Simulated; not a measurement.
## LiAg (Pm-3m): phonons and vibrational spectra

Task: relax LiAg (Pm-3m), then find its harmonic phonons.

Calculated with an electronic-structure code; DFT PBEsol, scalar-relativistic, plane waves, PAW; PAW set soft_1.

Report form: the programs' logs are mostly left out.

**1. Starting point**

It takes space group Pm-3m (No. 221, cubic). The conventional cell has a = 3.168 Å, b = 3.168 Å, c = 3.168 Å, α = 90.00°, β = 90.00°, γ = 90.00°. Nearest to Li lie 8 Ag at 2.74 Å. Nearest to Ag lie 8 Li at 2.74 Å. Farther neighbours are not listed.

**2. Bringing the structure to rest**

Harmonic phonons are second derivatives at a point where the forces vanish, and they are wanted at zero stress, so atoms and cell are relaxed first.

input.yaml reads:

```yaml
crystal:
  lattice:
    - [3.168, 0.0, 0.0]
    - [0.0, 3.168, 0.0]
    - [0.0, 0.0, 3.168]
  atoms:
    - { symbol: Li, position: [0.0, 0.0, 0.0] }
    - { symbol: Ag, position: [0.5, 0.5, 0.5] }
kpoints:
  mp_grid: { grid: [14, 14, 14] }
hamiltonian:
  xc: pbesol
  pseudopotentials: { kind: paw, paw: { folder: soft_1 }, xc_functional: pbe }
scf:
  occupations: { method: gaussian, width: 0.1 }
output:
  forces: true
  stress: true
  eigenvalues: true
relax:
  adjacent_minimum: "off"
  f_tol: 0.005
  max_steps: 80
  cell: { stress_tol: 0.05 }
```

On the command line:

```bash
$ dft run input.yaml --threads 4 --pin off --max-ram 10240MiB --backend cpu --events-out ev --progress --plain --runs-dir out
```

It took 4 s on 4 threads of Arm Neoverse V1, shared host; peak memory 0.36 GiB.

Relaxation path:

| step | energy less that of the first step (eV) | largest force component (eV/Å) | pressure (GPa) | volume (Å³) |
| --- | --- | --- | --- | --- |
| 1 | 0.0000 | 0.0000 | -2.39 | 31.79 |
| 2 | -0.0140 | 0.0000 | 0.29 | 29.88 |
| 3 | -0.0141 | 0.0000 | -0.03 | 30.08 |
| 4* | -0.0137 | 0.0000 | -0.03 | 30.08 |

Relaxation steps marked * repeat the geometry before them on a plane-wave basis chosen anew for their cell, so energy and pressure can jump there.

Forces are held to the 48 operations that the run works with; a distortion that breaks them can't arise in this run.

| conventional cell, symmetrised | before | after | change |
| --- | --- | --- | --- |
| a (Å) | 3.168 | 3.110 | -1.8 % |
| b (Å) | 3.168 | 3.110 | -1.8 % |
| c (Å) | 3.168 | 3.110 | -1.8 % |
| volume (Å³/atom) | 15.90 | 15.04 | -5.4 % |

Final coordinates:

```cif
data_structure
_symmetry_space_group_name_H-M 'P 1'
_symmetry_Int_Tables_number 1
_cell_length_a 3.1098
_cell_length_b 3.1098
_cell_length_c 3.1098
_cell_angle_alpha 90.000
_cell_angle_beta 90.000
_cell_angle_gamma 90.000
_cell_volume 30.08
loop_
_atom_site_label
_atom_site_type_symbol
_atom_site_fract_x
_atom_site_fract_y
_atom_site_fract_z
_atom_site_occupancy
Li1 Li 0.00000 0.00000 0.00000 1
Ag2 Ag 0.50000 0.50000 0.50000 1
```

Numbers from this step:

```yaml
pressure: -0.03196 GPa
volume_per_atom: 15.04 Å³
gap_on_the_k_mesh: 0 eV
```

In this step the volume went from 15.90 to 15.04 Å³/atom.

**3. Relaxing to small forces for the phonons**

Phonons need a cell at rest on their own settings, so the relaxation is repeated with tight tolerances on forces and stress on the k mesh and occupations of the first response run.

input.yaml, the sections that differ from step 2:

```yaml
crystal:
  lattice:
    - [3.109831669, 0.0, 0.0]
    - [0.0, 3.109831669, 0.0]
    - [0.0, 0.0, 3.109831669]
  atoms:
    - { symbol: Li, position: [0.0, 0.0, 0.0] }
    - { symbol: Ag, position: [0.5, 0.5, 0.5] }
kpoints:
  mp_grid: { grid: [16, 16, 16] }
scf:
  occupations: { method: methfessel_paxton, width: 0.2 }
relax:
  adjacent_minimum: "off"
  f_tol: 0.001
  max_steps: 60
  cell: { stress_tol: 0.01 }
# hamiltonian, output: as in step 2
```

Run time: 3.8 s. Hardware: 4 threads; peak memory 0.38 GiB; 13 s of CPU time.

Little changed from the start: no atom moved by 0.005 Å and no cell edge by 0.1 %.

This step gave:

| Quantity | Value |
| --- | --- |
| pressure | -6.40e-4 GPa |

The forces vanish by symmetry and the pressure is -0.001 GPa, within the tolerances set. The cell now holds 15.04 Å³/atom.

**4. Linear response at the zone centre**

The zone centre comes first: it holds the modes that light can see, as far as symmetry allows. No field response is asked, since the mesh shows no gap.

input.yaml, the sections that differ from step 3:

```yaml
crystal:
  lattice:
    - [3.1100846828, 0.0, 0.0]
    - [0.0, 3.1100846828, 0.0]
    - [0.0, 0.0, 3.1100846828]
  atoms:
    - { symbol: Li, position: [0.0, 0.0, 0.0] }
    - { symbol: Ag, position: [0.5, 0.5, 0.5] }
output:
  eigenvalues: true
phonons:
  method: dfpt
# kpoints, hamiltonian, scf: as in step 3
# relax: removed
```

The job ended after 13 s (4 threads; peak memory 0.72 GiB; 48 s of CPU time).

This step gave:

* sum-rule residual before enforcement: 3.36e-5 eV/Å²
* point group: m-3m
* highest optical mode at the zone centre (no LO-TO term): 337.6 cm⁻¹
* lowest optical zone-centre mode: 337.6 cm⁻¹

Patterns of degenerate modes are one choice out of their space. The modes at Γ (shares of kinetic energy by element, %):

| mode | frequency (cm⁻¹) | symmetry | Li % | Ag % |
| --- | --- | --- | --- | --- |
| 1 | 0.0 | acoustic | 6 | 94 |
| 2 | 0.0 | acoustic | 6 | 94 |
| 3 | 0.0 | acoustic | 6 | 94 |
| 4 | 337.6 | T1u | 94 | 6 |
| 5 | 337.6 | T1u | 94 | 6 |
| 6 | 337.6 | T1u | 94 | 6 |

Displacements in mode 4 (337.6 cm⁻¹), the largest set to 1:
```
Li1  0.00  1.00  0.00
Ag2  0.00 -0.06  0.00
```

Before it was imposed, the acoustic sum rule was missed by 3.4e-5 eV/Å². Small misses are needed for a sound result but don't prove that mesh and cutoff are converged. The lowest optical mode is real, 338 cm⁻¹.

**5. The dispersion**

Stability and thermal properties need the whole zone. Linear response on a 4×4×4 q mesh gives force constants as far as a supercell of that size would.

input.yaml: that of step 4 with these lines changed.

```diff
@@ -19 +19,8 @@
   method: dfpt
+  qmesh: [4, 4, 4]
+  temperatures: { t_max: 1000, t_step: 50 }
+  qpath:
+    path:
+      - [[0.0, 0.0, 0.0], [0.0, 0.5, 0.0], [0.5, 0.5, 0.0], [0.0, 0.0, 0.0], [0.5, 0.5, 0.5], [0.0, 0.5, 0.0]]
+      - [[0.5, 0.5, 0.5], [0.5, 0.5, 0.0]]
+    npoints: 10
```

Wall time 6.6 min (4 threads); peak memory 2.3 GiB; 26 min of CPU time.

Numbers from this step:

| Property | Result |
| --- | --- |
| sum-rule residual before enforcement | 2.24e-5 eV/Å² |
| lowest frequency on the path | -8.745 cm⁻¹ |
| highest frequency on the path or at a solved wavevector | 388.0 cm⁻¹ |
| lowest mode on the q mesh (acoustic modes at Γ apart) | 22.4 cm⁻¹ |

Frequencies (cm⁻¹) solved at each irreducible wavevector; negative means imaginary. Frequencies by wavevector, by row:

| q in reciprocal lattice units | star | mode 1 | mode 2 | mode 3 | mode 4 | mode 5 | mode 6 |
| --- | --- | --- | --- | --- | --- | --- | --- |
| 0 0 0 | 1 | 0 | 0 | 0 | 337.6 | 337.6 | 337.6 |
| 0 0 0.25 | 6 | 59.2 | 59.2 | 64.9 | 331.8 | 331.8 | 353.7 |
| 0 0 -0.5 | 3 | 89.5 | 89.5 | 89.7 | 328.1 | 328.1 | 380.1 |
| 0 0.25 0.25 | 12 | 22.4 | 74.5 | 84.4 | 323.7 | 345 | 352.6 |
| 0 0.25 -0.5 | 12 | 63.4 | 66.6 | 92.2 | 316.1 | 347.4 | 370.4 |
| 0 -0.5 -0.5 | 3 | 40.6 | 40.6 | 94 | 291.9 | 359.3 | 359.3 |
| 0.25 0.25 0.25 | 8 | 65.1 | 65.1 | 81.7 | 343.1 | 352.1 | 352.1 |
| 0.25 0.25 -0.5 | 12 | 68.3 | 71.8 | 83.2 | 339.6 | 361 | 368.7 |
| 0.25 -0.5 -0.5 | 6 | 74.7 | 74.7 | 88.7 | 352.7 | 376.6 | 376.6 |
| -0.5 -0.5 -0.5 | 1 | 90 | 90 | 90 | 388 | 388 | 388 |

Interpolated from a 4×4×4 q mesh. The phonon branches at the labelled points (cm⁻¹):

| point | branch 1 | branch 2 | branch 3 | branch 4 | branch 5 | branch 6 |
| --- | --- | --- | --- | --- | --- | --- |
| Γ | 0 | 0 | 0 | 338 | 338 | 338 |
| halfway | 59 | 59 | 65 | 332 | 332 | 354 |
| X | 90 | 90 | 90 | 328 | 328 | 380 |
| halfway | 63 | 67 | 92 | 316 | 348 | 370 |
| M | 41 | 41 | 94 | 292 | 359 | 359 |
| halfway | 22 | 74 | 84 | 324 | 345 | 353 |
| Γ | 0 | 0 | 0 | 338 | 338 | 338 |
| halfway | 65 | 65 | 82 | 343 | 352 | 352 |
| R | 90 | 90 | 90 | 388 | 388 | 388 |
| halfway | 68 | 72 | 83 | 340 | 361 | 369 |
| X | 90 | 90 | 90 | 328 | 328 | 380 |
| jump to R | 90 | 90 | 90 | 388 | 388 | 388 |
| halfway | 75 | 75 | 89 | 353 | 377 | 377 |
| M | 41 | 41 | 94 | 292 | 359 | 359 |

Tetrahedra on a 20×20×20 mesh, mean over bins of 5 cm-1. Interpolated from a 4×4×4 q mesh. Table of phonon density of states by wavenumber; read off at these points:

wavenumber (cm⁻¹), phonon density of states (1/cm⁻¹/cell) and a bar:
```
       -8      0.000 
        8      0.001 
       18      0.003 #
       32      0.009 ###
       48      0.025 #######
       62      0.043 ############
       72      0.070 ####################
       88      0.107 ##############################
      102      0.000 
      118      0.000 
      128      0.000 
      142      0.000 
      158      0.000 
      168      0.000 
      182      0.000 
      198      0.000 
      212      0.000 
      222      0.000 
      238      0.000 
      252      0.000 
      262      0.000 
      278      0.000 
      292      0.000 
      308      0.005 ##
      318      0.013 ####
      332      0.056 ################
      348      0.040 ###########
      362      0.066 ##################
      368      0.066 ##################
      372      0.037 ##########
      388      0.004 #
```

Phonopy on the run's constants, 19x19x19 mesh, Gaussian sigma 3.1 cm-1. Interpolated from a 4×4×4 q mesh. The partial phonon density of states by wavenumber; read off at these points; values in 1/cm⁻¹/cell:

| wavenumber (cm⁻¹) | Ag | Li |
| --- | --- | --- |
| -10.0 | 3.1e-4 | 2.3e-5 |
| 0.0 | 1.9e-4 | 1.0e-5 |
| 10.0 | 0.00215 | 1.3e-4 |
| 20.0 | 0.00327 | 1.9e-4 |
| 30.0 | 0.00814 | 4.4e-4 |
| 40.0 | 0.0170 | 8.3e-4 |
| 50.0 | 0.0259 | 0.00111 |
| 60.0 | 0.0373 | 0.00129 |
| 70.0 | 0.0569 | 0.0014 |
| 80.0 | 0.0744 | 7.6e-4 |
| 86.2 | 0.0987 | 3.5e-4 |
| 90.0 | 0.0644 | 1.4e-4 |
| 100.0 | 8.4e-4 | 0 |
| 110.0 | 0 | 0 |
| 120.0 | 0 | 0 |
| 130.0 | 0 | 0 |
| 140.0 | 0 | 0 |
| 150.0 | 0 | 0 |
| 160.0 | 0 | 0 |
| 170.0 | 0 | 0 |
| 180.0 | 0 | 0 |
| 190.0 | 0 | 0 |
| 200.0 | 0 | 0 |
| 210.0 | 0 | 0 |
| 220.0 | 0 | 0 |
| 230.0 | 0 | 0 |
| 240.0 | 0 | 0 |
| 250.0 | 0 | 0 |
| 260.0 | 0 | 0 |
| 270.0 | 0 | 0 |
| 280.0 | 0 | 0 |
| 290.0 | 0 | 3.0e-4 |
| 300.0 | 0 | 0.00295 |
| 310.0 | 2.2e-5 | 0.00736 |
| 320.0 | 1.8e-4 | 0.0180 |
| 330.0 | 0.00122 | 0.0533 |
| 331.3 | 0.00136 | 0.0538 |
| 340.0 | 0.00140 | 0.0481 |
| 350.0 | 9.9e-4 | 0.0405 |
| 360.0 | 0.00141 | 0.0554 |
| 363.6 | 0.00154 | 0.0622 |
| 370.0 | 9.5e-4 | 0.0496 |
| 380.0 | 1.2e-4 | 0.0167 |
| 390.0 | 1.9e-6 | 0.00196 |
| 400.0 | 0 | 0 |

Second derivatives of the energy by pair, one row for each kind of neighbour of each atom listed. Each entry sums the pair over the periodic images of the supercell that the q mesh stands for, and in a polar crystal it holds the long-range dipole part too. Force constants by pair, by row:

| atom | neighbour | distance (Å) | third of the trace (eV/Å²) | along the pair's line (eV/Å²) |
| --- | --- | --- | --- | --- |
| Li1 | itself | 0 | 3.047 | – |
| Li1 | Ag | 2.693 | -0.3229 | -1.039 |
| Li1 | Li | 3.11 | -0.0679 | -0.2077 |
| Li1 | Li | 4.398 | 0.0208 | 0.0314 |
| Li1 | Ag | 5.157 | -0.0102 | -0.0312 |
| Li1 | Li | 5.387 | -0.0293 | -0.0773 |
| Li1 | Li | 6.22 | -9.00e-4 | -0.0112 |
| Li1 | Ag | 6.778 | 0.0048 | 0.0099 |
| Li1 | Li | 6.954 | 0.0053 | 0.0091 |
| Ag2 | itself | 0 | 3.048 | – |
| Ag2 | Li | 2.693 | -0.3229 | -1.039 |
| Ag2 | Ag | 3.11 | -0.0519 | -0.0393 |
| Ag2 | Ag | 4.398 | -0.0195 | -0.0685 |
| Ag2 | Li | 5.157 | -0.0102 | -0.0312 |
| Ag2 | Ag | 5.387 | 0.0025 | 0.0247 |
| Ag2 | Ag | 6.22 | 0.05 | 0.1595 |
| Ag2 | Li | 6.778 | 0.0048 | 0.0099 |
| Ag2 | Ag | 6.954 | 0.005 | 0.0058 |

Symmetry leaves 10 wavevectors to solve. The lowest mode among them, the acoustic zeros apart, lies at q = (0, 0.25, 0.25) and is real, 22.4 cm⁻¹. Between them the interpolated path dips to 9i cm⁻¹.

**6. Another isotope, element Ag, natural mass 107.868 amu**

An isotope changes the mass and not the force constants, so no new electronic calculation is needed; the shifts show which modes move this element.

The same force constants with the mass of Ag changed from 107.868 to 108.905 u (phonopy, no LO-TO term). Both lists are sorted by frequency; levels can cross, so a row need not hold one and the same mode. Modes under 3 cm⁻¹ are left out. Isotope shifts, by row:

| q | rank | natural mass (cm⁻¹) | changed mass (cm⁻¹) |
| --- | --- | --- | --- |
| 0 0 0 | 4 | 337.6 | 337.5 |
| 0 0 0 | 5 | 337.6 | 337.5 |
| 0 0 0 | 6 | 337.6 | 337.5 |
| 0 0 0.25 | 1 | 59.25 | 58.98 |
| 0 0 0.25 | 2 | 59.25 | 58.98 |
| 0 0 0.25 | 3 | 64.92 | 64.61 |
| 0 0 0.25 | 4 | 331.8 | 331.7 |
| 0 0 0.25 | 5 | 331.8 | 331.7 |
| 0 0 0.25 | 6 | 353.7 | 353.7 |
| 0 0 -0.5 | 1 | 89.54 | 89.12 |
| 0 0 -0.5 | 2 | 89.54 | 89.12 |
| 0 0 -0.5 | 3 | 89.72 | 89.3 |
| 0 0 -0.5 | 4 | 328.1 | 328.1 |
| 0 0 -0.5 | 5 | 328.1 | 328.1 |
| 0 0 -0.5 | 6 | 380.1 | 380.1 |
| 0 0.25 0.25 | 1 | 22.4 | 22.3 |
| 0 0.25 0.25 | 2 | 74.5 | 74.16 |
| 0 0.25 0.25 | 3 | 84.39 | 83.99 |
| 0 0.25 0.25 | 4 | 323.7 | 323.7 |
| 0 0.25 0.25 | 5 | 345 | 344.9 |
| 0 0.25 0.25 | 6 | 352.6 | 352.6 |

A mode of this element alone would shift by -0.48 %. The highest zone-centre frequency without the field goes from 337.6 to 337.5 cm⁻¹ (-0.0 %). The product of the frequency ratios over all optical modes at Γ is 0.999; the product rule, (m/m′)^(3k/2) (M′/M)^(3/2) with k = 1 such atoms and M the mass of the cell, gives 0.999.

**7. Another isotope, element Li, natural mass 6.94 amu**

The same for Li, from 6.94 to 6.02 u.

A mode of this element alone would shift by +7.41 %. The highest zone-centre frequency without the field goes from 337.6 to 361.2 cm⁻¹ (+7.0 %). The product of the frequency ratios over all optical modes at Γ is 1.224; the product rule, (m/m′)^(3k/2) (M′/M)^(3/2) with k = 1 such atoms and M the mass of the cell, gives 1.224.

**8. Summary of results**

| Quantity | Value |
| --- | --- |
| space group after relaxation (within 0.01 Å) | Pm-3m |
| volume per atom | 15.0 Å³ |
| electronic character | no gap on this mesh |
| highest optical mode at the zone centre (no LO-TO term) | 338 cm⁻¹ |
| lowest optical zone-centre mode | 338 cm⁻¹ |
| lowest mode on the q mesh (acoustic modes at Γ apart) | 22.4 cm⁻¹ |
| highest frequency on the path or at a solved wavevector | 388 cm⁻¹ |
| imaginary modes on the 4×4×4 q mesh | none |

In words: No mode is imaginary at the 10 irreducible wavevectors solved, but between them the interpolated path dips to 8.7i cm⁻¹, so stability is not settled. The optical modes at Γ form one degenerate level at 338 cm⁻¹. The highest mode in this list at Γ, 337.6 cm⁻¹, is mostly motion of Li (94 % of the kinetic energy). With no gap, or one that is small against the smearing, the frequencies hang on the k mesh and the smearing, most of all near Kohn anomalies. The PAW files were made for PBE and serve the other functionals too. A phonon run warned that its eigensolver left some bands unconverged in a pass. These are harmonic frequencies at zero temperature: anharmonic shifts, linewidths and thermal expansion are left out.

[Logs are printed without paths, hosts, clocks, repeated set-up lines and the standing remarks that a program may print on its own settings, such as how far it seeks lower states.]

[Hosts, paths, dates, database ids (printed as entryN), source tags and the programs' standing remarks are cut or masked in the printed files.]
